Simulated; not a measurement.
**Optical response of InP**

Wanted: where InP starts to absorb, how strongly, and its refractive index. The cell comes from an older database entry, whose edges can differ from later determinations, mostly by under a per cent.

Calculated with an electronic-structure code; DFT, PBE, plane-wave PAW, default files, scalar-relativistic, independent-particle optical response without local fields.

The database entry behind the starting cell differs from later determinations by our own check (0.1 to 0.3 % short, probably kX units), so it need not match the best structure at ambient conditions.

**1. Set-up**

The structure is cubic, space group F-43m (No. 216). Conventional cell: a = 5.861 Å, b = 5.861 Å, c = 5.861 Å, α = 90.00°, β = 90.00°, γ = 90.00°. In has 4 P at 2.54 Å nearest. P has 4 In at 2.54 Å nearest. Farther neighbours are not listed.

**2. Ground state and bands**

First the ground state: is it a metal or has it a gap?

This step: DFT, PBE, plane-wave PAW, default files, scalar-relativistic, ground state.

Input file input.yaml:

```yaml
crystal:
  lattice:
    - [0.0, 2.9305, 2.9305]
    - [2.9305, 0.0, 2.9305]
    - [2.9305, 2.9305, 0.0]
  atoms:
    - { symbol: In, position: [0.0, 0.0, 0.0] }
    - { symbol: P, position: [0.75, 0.75, 0.75] }
kpoints:
  mp_grid: { grid: [7, 7, 7] }
  band_path:
    path:
      - [[0.0, 0.0, 0.0], [0.5, 0.0, 0.5], [0.5, 0.25, 0.75], [0.375, 0.375, 0.75], [0.0, 0.0, 0.0], [0.5, 0.5, 0.5], [0.625, 0.25, 0.625], [0.5, 0.25, 0.75], [0.5, 0.5, 0.5], [0.375, 0.375, 0.75]]
      - [[0.625, 0.25, 0.625], [0.5, 0.0, 0.5]]
    npoints: 7
scf:
  occupations: { method: fermi_dirac, width: 0.05 }
  n_extra_bands: 6
hamiltonian:
  xc: pbe
  pseudopotentials: { kind: paw }
output:
  forces: true
  stress: true
  populations: true
  write_bands: true
  write_density: true
  write_potential: true
  elf: true
  volumetric_format: npy
```

Launch:

```
dft run input.yaml --threads 4 --pin off --max-ram 8192MiB --backend cpu --events-out ev --progress --plain --runs-dir out
```

The runs that follow: spectrum. Settings of the main run: response mesh 10×10×10, line width 0.1 eV, cutoff 420 eV, fixed occupations.

**Question.** What will these runs give for the main peak of Im epsilon, first axis?

At this level (PBE, independent particles) InP has ε∞ = 11.4 and n = 3.57 at 1550 nm; absorption sets in near 0.8 eV, and Im ε peaks at 4.3 eV. The gap on the path is direct, 0.71 eV. The absorption coefficient passes 10⁴ cm⁻¹ at 0.82 eV, in the infrared, so it absorbs across the visible.

| Quantity | Value |
| --- | --- |
| gap on the path | 0.715 eV |
| least direct gap on the path | 0.715 eV |
| electronic dielectric constant ε∞, mean over x, y and z (by symmetry where fewer were run) (independent particles) | 11.4 |
| absorption onset, first axis (α over 10⁴ cm⁻¹, or the direct gap if that lies higher) | 0.819 eV |
| main peak of Im epsilon, first axis | 4.30 eV |
| centre of weight of the strongest loss peak in the window, first axis | 14.1 eV |
| photocurrent from vertical transitions in a film 500 nm thick on a perfect mirror (two passes), AM1.5G, no front reflection, all carriers collected | 54.1 mA/cm² |

The strongest loss structure up to 20 eV has its centre of weight at 14.1 eV; a free-electron gas of the 12.8 electrons in the f-sum would put its plasmon at 18.7 eV. Distinct maxima of Im ε, read by a parabola through the highest points, lie at 2.57 eV (13), 4.30 eV (32) and 5.62 eV (13). The f-sum over the summed bands holds 12.8 of the cell's 18 electrons outside the frozen cores, 10 of which lie in bands more than 12 eV below the Fermi level, whose transitions come at higher energies. Up to 20 eV the strength has a mean oscillator energy of 4.6 eV, close to the main peak. A polished face would reflect 38 % of daylight and look grey (CIE x = 0.301, y = 0.329 under D65). Excitons and phonon-assisted transitions are missing, and so are local fields; PBE gaps are as a rule too small, which pulls the onset down and ε∞ up. In the base run ε includes the program's bounded estimate of what the bands above those summed add. Spin-orbit coupling is left out although heavy atoms are present.

Wall times of the underlying runs (PBE, InP, 2 atoms, k-mesh 7×7×7, cutoff 420 eV), all on 4 threads of Arm Neoverse V2, shared host:

| run | dense mesh | wall time |
| --- | --- | --- |
| SCF and bands | – | 1.6 s |
| SCF and optical response | 10×10×10 | 6.8 s |

[Logs are printed without paths, hosts, clocks, repeated set-up lines and the standing remarks that a program may print on its own settings, such as how far it seeks lower states.]

[Hosts, paths, dates, database ids (printed as entryN), source tags and the programs' standing remarks are cut or masked in the printed files.]
